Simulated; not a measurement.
# Se_C in SiC (F-43m), charge 0, part 2 of 2

Aim: the structure, spin and electronic states of Se_C in SiC (F-43m) with charge 0. The model is a cell of 54 host atoms with 1 C taken out and 1 Se put in.

Plane-wave PAW DFT, r2SCAN; relaxation and single points of a defect supercell.

So far: Set-up; Relaxing the atoms, r2SCAN.

**3. Single point**

Level of this step: plane-wave PAW DFT, r2SCAN; single point of a neutral defect supercell on the structure relaxed with r2SCAN; PAW set soft_1.

This run also reports how far each state near the gap is spread, and the spin density at the nuclei.

File q0_M2.point/input.yaml:

```yaml
crystal:
  checkpoint: "../q0_M2.relax.run"
  host: checkpoint
basis:
  ecutwfc: 500
  xc_grid: 2
hamiltonian:
  xc: r2scan
  pseudopotentials: { kind: paw, paw: { folder: soft_1 } }
kpoints:
  mp_grid: { grid: [2, 2, 2], shift: [0.5, 0.5, 0.5] }
magnetization:
  spin_polarized: true
  initial_magnetization: 2
  spin_locking: { lock_magnetization: hard }
scf:
  occupations: { method: fixed }
  max_iter: 60
output:
  forces: true
  eigenvalues: true
  charged_corrections:
    epsilon: 7.06
    static_epsilon: 10.43
    defect_position: [0.416667, 0.416667, 0.416667]
  eigenstates: { localisation: true }
  populations: true
  efg: {}
  band_densities: [{ bands: [v1, v1] }, { bands: [c1, c1] }]
  write_density: true
  write_potential: true
  volumetric_format: npy
  elf: true
checkpoint:
  read: "../q0_M2.relax.run"
  write: "../q0_M2.point.run"
  compress: false
  write_wavefunctions: false
  write_every: 100000
```

Launch:

```bash
> dft run input.yaml --threads 4 --pin off --max-ram 7536MiB --backend cpu --events-out ev --progress --plain --runs-dir out
```

Numbers of over 12 decimals in the logs are rounded to 6 here.

The program printed:

```text
[...]
crystal.checkpoint: the structure is that of <dir>, a `relax` run, at its step 11: its result, under r2scan at a charge of 0 e; 54 atoms read, 0 with a starting moment; crystal.structure_sha256 for this input is
[...]
Crystal: 54 atoms, lattice volume = 558.142 Å³
Basis set: ecut = 500 eV, 14163 PW (Γ), exchange–correlation on 144×144×144 points (8 copies of the dense FFT grid, shifted against one another)
Bands: 169, of which v1, the nominal top of the filled ones, is band 114 counted from 1 (113 counted from 0)
Symmetry: 1 space group operations
[...]
k-points: 4 of 8 (time reversal used)
[...]
Stability of the state it starts from, as read at its close in the collinear treatment: not read, because the mixer in use, unlike msr1, does not test its closes by its own steps (another_mixer); its run was given moments
Starting moments: Σ|m| = 2 μB on 54 of 54 sites; this step starts from the density that it was given
[...]
SCF iter   1: F=—  HF=-29287.001783 eV  |F-HF|=—  |Δ(HF+E_count)|=         —  Δρ=8.17e-7 (↑8.17e-7 ↓7.91e-7)  dr2=1.58e-8  dr2_τ=3.81e-11  dr2_m=1.06e-11  M=2.000 μB ∫|m|=2.070 μB  β_m=1.20  ethr=2.19e-11  ⟨swp⟩=3.5  Hψ=3183  notcnv=0
[...]
SCF iter   2: F=-29287.001783 eV  HF=-29287.001783 eV  |F-HF|=9.53e-10  |Δ(HF+E_count)|=   1.43e-9  Δρ=6.37e-7 (↑6.37e-7 ↓6.25e-7)  dr2=8.78e-9  dr2_τ=2.26e-11  dr2_m=5.18e-12  M=2.000 μB ∫|m|=2.070 μB  ethr=6.92e-12  ⟨swp⟩=7.0  Hψ=5958  notcnv=0
SCF 1 converged in 2 iterations: F = -29287.001783 eV  dr2 = 8.78e-9
[...]
this state was not tested for a lower state beside it, because the mixer in use, unlike msr1, does not test its closes by its own steps (another_mixer; see scf.mixing.algorithm and scf.lower_state_search)
SCF converged after 2 iterations
Magnetization: 2.0000 μB (115.0000 up, 113.0000 down)
Absolute magnetization: 2.0713 μB (∫|ρ↑−ρ↓|, with the PAW one-centre terms)
[...]
Per-site moments (μB) at R_I (Å): [(0.00444582, 0.777343), (0.00539993, 0.776617), (0.010309, 0.769441), [... 51 left out ...]
Free energy (F): -29287.001783 eV
[...]
Internal energy: -29287.001783 eV  (E = F + TS)
E sigma→0 (E₀):  -29287.001783 eV
Fermi energy:    12.059498 (↑ 12.342117, ↓ 9.579604) eV
[...]
--- Forces (eV/Å), atoms counted from 1 ---
  atom   1  Si     0.00111657     0.00009533    -0.00139097
  atom   2  C      0.00010697    -0.00008900     0.00025219
  [... 9 atoms left out ...]
  atom  12  C      0.00100648    -0.00031304    -0.00077779
  [... 3 atoms left out ...]
  atom  16  C      0.00024656    -0.00043975     0.00023872
  [... 10 atoms left out ...]
  atom  27  Si    -0.00027321     0.00011190     0.00134596
  atom  28  Se    -0.00069689     0.00159590     0.00217500
  atom  29  Si    -0.00106899     0.00001775     0.00184417
  atom  30  C     -0.00036558    -0.00006046     0.00083904
  [... 1 atom left out ...]
  atom  32  C      0.00016310    -0.00017385     0.00064429
  atom  33  Si    -0.00157348     0.00085314     0.00036759
  atom  34  C     -0.00074677     0.00015922    -0.00015754
  [... 10 atoms left out ...]
  atom  45  Si     0.00006298    -0.00083104     0.00034251
  [... 9 atoms left out ...]
  max |Σ_I F_I| component: 4.83e-3 eV/Å
--- PAW observables at the nuclei: V_zz in 10²¹ V/m², potentials from the cell's mean, atoms counted from 1 ---
  [... 22 lines on atoms farther from the defect left out ...]
  atom  12  C  V_zz =    +0.551267   η = 0.7272   by run symmetry: allowed
            electrostatic potential = -418.883960 V   contact ρ = 865.577034 e/Å³   contact ρ_s (e/Å³): all electrons +0.120971, valence +0.111829
  [... 6 lines on atoms farther from the defect left out ...]
  atom  16  C  V_zz =    +0.628039   η = 0.7223   by run symmetry: allowed
[...]
atom  27  Si V_zz =    +5.424592   η = 0.0456   by run symmetry: allowed
[...]
atom  28  Se V_zz =    -4.455520   η = 0.4382   by run symmetry: allowed
[...]
atom  29  Si V_zz =    +6.769992   η = 0.0497   by run symmetry: allowed
[...]
atom  30  C  V_zz =    +0.535367   η = 0.6556   by run symmetry: allowed
[...]
atom  32  C  V_zz =    +0.627944   η = 0.7214   by run symmetry: allowed
[...]
atom  33  Si V_zz =    +6.404370   η = 0.0617   by run symmetry: allowed
[...]
atom  34  C  V_zz =    +0.643364   η = 0.6404   by run symmetry: allowed
[...]
atom  45  Si V_zz =    +6.768877   η = 0.0500   by run symmetry: allowed
[...]
--- Band table (eV; the first three rows and the last of 8) ---
[...]
[... further k-points left out ...]
--- Löwdin populations: 54 sites ---
  site symbol       q [e]    m [muB]
     0     Si      2.9539     0.0232
     1      C      4.9777     0.0131
  [... 9 atoms left out ...]
    11      C      4.9806     0.0058
  [... 3 atoms left out ...]
    15      C      4.9837     0.0161
  [... 10 atoms left out ...]
    26     Si      3.1004     0.2316
    27     Se     15.8976     0.0530
    28     Si      3.0353     0.0454
    29      C      4.9834     0.0212
  [... 1 atom left out ...]
    31      C      4.9837     0.0161
    32     Si      3.0652     0.1311
    33      C      4.9848     0.0265
  [... 10 atoms left out ...]
    44     Si      3.0353     0.0454
  [... 9 atoms left out ...]
  spilling = 0.010935 (of n_electrons = 228.000000)
--- Band densities, each state counted as filled ---
  window                                       electrons  max residual (eV)  cut levels
  bands: [v1, v1]                    1.000000 + 1.000000             1.2e-5           0
  bands: [c1, c1]                    1.000000 + 1.000000             2.5e-5           0
```

Elapsed: 57 s, on 4 threads of Arm Neoverse V1, shared host; peak memory 2.8 GiB.

From eigenstates.tsv, first k-point; energies on the run's zero. The participation number counts the atoms that a state is spread over, of 54; bands count from 0.

```csv
spin,band,energy (eV),occupation,participation,largest share on,share
down,107,8.861,1.00,36.3,C42,0.06
down,108,8.940,1.00,38.3,C22,0.06
down,109,9.050,1.00,41.3,C36,0.04
down,110,9.069,1.00,39.0,C48,0.04
down,111,9.568,1.00,40.5,C4,0.03
down,112,9.580,1.00,40.2,C34,0.04
down,113,12.166,0.00,39.6,Si27,0.07
down,114,12.467,0.00,44.4,Si33,0.05
down,115,12.505,0.00,45.2,Si7,0.04
down,116,13.123,0.00,45.4,Si33,0.04
down,117,13.220,0.00,43.6,Si33,0.05
up,109,9.027,1.00,41.1,C36,0.04
up,110,9.043,1.00,38.9,C48,0.05
up,111,9.541,1.00,40.6,C42,0.03
up,112,9.550,1.00,40.3,Se28,0.03
up,113,11.390,1.00,23.7,Si27,0.14
up,114,12.054,1.00,29.4,Si33,0.11
up,115,12.361,0.00,43.9,Si7,0.05
up,116,12.654,0.00,39.3,Si29,0.06
up,117,13.043,0.00,45.1,Se28,0.04
up,118,13.128,0.00,43.4,Si29,0.05
up,119,13.194,0.00,44.8,Si45,0.04
```

Under r2SCAN at the first k-point of a 2×2×2 shifted mesh, the highest filled state is spin up, spread over 29 of 54 atoms, and the lowest empty one, 0.11 eV above it, is spin down, spread over 40 of 54 atoms.

Valence electrons by atom (Löwdin), nearest atoms first, with the excess over far atoms of the same element, which can also hold differences between inequivalent host sites (the log counts sites from 0):

```csv
atom,distance from the centre (Å),electrons,excess
Se28,0.06,15.898,-
Si29,2.19,3.035,0.078
Si45,2.20,3.035,0.078
Si33,2.26,3.065,0.108
Si27,2.37,3.100,0.143
C12,3.10,4.981,0.004
C16,3.11,4.984,0.007
C30,3.11,4.983,0.006
```

The largest moments in the atoms' spheres: Si27 0.05, Si33 0.02, Se28 0.02, C10 0.02, C26 0.02, C22 0.02 μB.

Contact couplings A = (2/3) μ0 ge μB gN μN ρs / (2S h), for each element's most abundant magnetic isotope:

```csv
atom,isotope,distance from the centre (Å),contact spin density (e/Å³),A (MHz)
Se28,77Se,0.06,3.07,194.8
Si27,29Si,2.37,0.523,-34.5
C22,13C,3.13,0.340,28.4
C10,13C,3.12,0.327,27.3
C26,13C,3.13,0.327,27.2
C34,13C,3.11,0.294,24.5
C4,13C,5.32,0.258,21.5
C20,13C,5.33,0.258,21.5
C8,13C,5.32,0.251,20.9
C16,13C,3.11,0.231,19.2
```

Spin density in the ac plane at fractional y = 0.417, through the centre, with atoms of C and Se within 0.45 Å of it.

Ten even steps from '_' (-0.30 × 1e-2 e/Å³) to '@' (2.76 × 1e-2 e/Å³), each cell a mean:
```
==--..____::----------::__..::====::............::--
::::....__..............____..::::::..............::
........................____..........__............
..................----..............................
..................==**==............................
........____..__..::--::....__................____..
....____................____................____....
....__......::::::............::::................::
--::........::::::::..........::::::............::--
==--............::::..........::::::............::==
==--....................................__........::
::::..____..........::::::..........____......____..
....____........::::::----::........____......______
--====--::::....::--____--::............==--......::
==##@@%%++==::....--::__::::..::::......==++::....--
--==++==----==--....----::....::::::....::--::....--
--..________::----....::::......::::............::--
--..____......::==--............::::............::--
--..__..::--::__::==--............................::
----..__..--::__..====::..__..........____......__..
..--==..__....____++##::____....................____
..::==++..______..**@@--__........____..............
----::--==....__..++%%--..::----::..............::--
++==::__::----::--==++::..::--==--::............--==
```
Columns run along a (9.2 Å), rows up along c (9.2 Å). Atoms in or near the plane, at fractional coordinates: C at (0.08, 0.08), C at (0.08, 0.42), C at (0.08, 0.75), C at (0.42, 0.08), Se at (0.41, 0.41), C at (0.42, 0.75), C at (0.75, 0.08), C at (0.75, 0.42), C at (0.75, 0.75).

ELF in the ac plane at fractional y = 0.417, through the centre, with atoms of C and Se within 0.45 Å of it. It is the smooth field of the valence electrons, not physical close to the nuclei.

Values, 13 rows by 16 columns, each cell a mean:
```
0.45 0.56 0.50 0.53 0.38 0.40 0.57 0.56 0.56 0.47 0.33 0.51 0.55 0.54 0.53 0.32
0.82 0.58 0.19 0.10 0.39 0.78 0.71 0.32 0.09 0.24 0.72 0.79 0.46 0.12 0.14 0.61
0.67 0.48 0.60 0.32 0.45 0.70 0.49 0.61 0.39 0.26 0.67 0.59 0.56 0.51 0.21 0.59
0.79 0.37 0.69 0.76 0.44 0.78 0.54 0.49 0.82 0.51 0.69 0.69 0.35 0.80 0.64 0.54
0.55 0.70 0.65 0.63 0.39 0.46 0.64 0.63 0.71 0.54 0.32 0.65 0.68 0.69 0.67 0.29
0.71 0.47 0.18 0.13 0.46 0.74 0.57 0.24 0.14 0.29 0.63 0.65 0.36 0.15 0.20 0.55
0.76 0.69 0.44 0.12 0.52 0.72 0.64 0.59 0.24 0.21 0.68 0.75 0.66 0.35 0.15 0.61
0.69 0.21 0.68 0.49 0.47 0.70 0.24 0.42 0.70 0.40 0.65 0.55 0.25 0.75 0.49 0.62
0.72 0.70 0.74 0.78 0.43 0.67 0.72 0.62 0.79 0.67 0.45 0.76 0.70 0.76 0.74 0.37
0.51 0.40 0.32 0.39 0.35 0.49 0.44 0.42 0.42 0.38 0.43 0.47 0.45 0.34 0.33 0.42
0.85 0.71 0.28 0.11 0.44 0.81 0.74 0.37 0.10 0.18 0.66 0.83 0.64 0.22 0.11 0.58
0.64 0.30 0.64 0.42 0.39 0.69 0.38 0.55 0.57 0.33 0.69 0.51 0.38 0.63 0.32 0.58
0.83 0.57 0.71 0.82 0.43 0.73 0.70 0.55 0.85 0.58 0.59 0.80 0.52 0.81 0.72 0.46
```
Columns run along a (9.2 Å), rows up along c (9.2 Å). Atoms in or near the plane, at fractional coordinates: C at (0.08, 0.08), C at (0.08, 0.42), C at (0.08, 0.75), C at (0.42, 0.08), Se at (0.41, 0.41), C at (0.42, 0.75), C at (0.75, 0.08), C at (0.75, 0.42), C at (0.75, 0.75).

Valence density in the ac plane at fractional y = 0.417, through the centre, with atoms of C and Se within 0.45 Å of it. It is the smooth field of the valence electrons, not physical close to the nuclei.

Ten steps, logarithmic in the rise over the least value, from '0' (0 e/Å³) to '9' (33 e/Å³), each cell a mean:
```
11111111011111110011111110
11000001111000011111000011
21100001121000001111000001
22210001222200001222100001
33321001233321001233210001
33332111233332101233321001
23333211123332111233332111
12222211112222211122322111
11111111111111110111111110
11000001111000001111000011
21100001121000001111000001
22210001233210001222100001
33321001257521001233310001
33332101269952101233331111
23333111248963111133332111
12232211123543211122332111
11111111111222111111111110
11000011111000001111100011
21100001111000001111000001
22210001222100001222100001
33321001233310001233210001
33332101233332101233321001
23333211123332111233332111
12332211122332211122332111
```
Columns run along a (9.2 Å), rows up along c (9.2 Å). Atoms in or near the plane, at fractional coordinates: C at (0.08, 0.08), C at (0.08, 0.42), C at (0.08, 0.75), C at (0.42, 0.08), Se at (0.41, 0.41), C at (0.42, 0.75), C at (0.75, 0.08), C at (0.75, 0.42), C at (0.75, 0.75).

From the caveats of place-levels on the r2SCAN run of this state at a 2×2×2 shifted mesh, each cut to its opening words:

- charge 0 (2 μB): its moments are held at its close (magnetization.spin_locking), by a field of 0.283 eV a Bohr magneton, and its energy and levels are of the state that this [...]
- charge 0 (2 μB): flagged: stability check not made

**4. Results**

```
charge                                                                 : 0
total moment                                                           : 2.00 μB, locked in the input
energy over the lowest state of this charge, uncorrected               : 0.67 eV
energy gained in the first finished relaxation of this state as set up : 9.05 eV, from the randomly displaced start
largest displacement from the ideal sites                              : 0.48 Å
neighbours of Se28                                                     : Si 2.23, Si 2.23, Si 2.26, Si 2.31, C 3.07, C 3.07, C 3.09, C 3.09, C 3.09, C 3.11, C 3.11 Å
move of Se28 off its site                                              : 0.06 Å
highest filled state at the first k-point                              : spin up, spread over 29 of 54 atoms
lowest empty state at the first k-point                                : 0.11 eV above it, spin down, spread over 40 of 54 atoms
```

**Reading.** At charge 0 the cell relaxes by 9.05 eV from its start (a figure that depends in part on that start) in its first finished relaxation; after the last one (r2SCAN) atoms stand up to 0.48 Å from the ideal sites; at the first k-point the highest filled state is spread over 29 of 54 atoms and the lowest empty one lies 0.11 eV above it. place-levels (r2SCAN) holds charge 0 at 0 μB (lowest) and 2 μB (0.67 eV over the lowest), and puts (+1/0) at 1.79 eV (with band filling) and (0/−1) at 1.87 eV (with band filling) above the valence top, with a gap of 1.71 eV. Another run of this charge, with another spin or start, lies 0.67 eV lower under r2SCAN at a 2×2×2 shifted mesh, so this is not the ground state. The energy fell by 9.052 eV from the randomly displaced start; against the sites as typed, Si27 ends farthest off, by 0.48 Å, once the mean shift is taken out. Under r2SCAN the spin or a carrier reads as spread out; as far as it is, those hyperfine couplings shrink as the cell grows and aren't those of a centre alone. Keep in mind: r2SCAN makes the gap too small and tends to spread out bound carriers.

[Logs are printed without paths, hosts, clocks, repeated set-up lines and the standing remarks that a program may print on its own settings, such as how far it seeks lower states.]

[Hosts, paths, dates, database ids (printed as entryN), source tags and the programs' standing remarks are cut or masked in the printed files.]

[A defect's name tells the site on which it was built; relaxed atoms can leave that site.]

[For some hosts the program warned that the k-mesh of the response run may be too coarse for force constants and the static dielectric constant; such warnings are not shown here.]
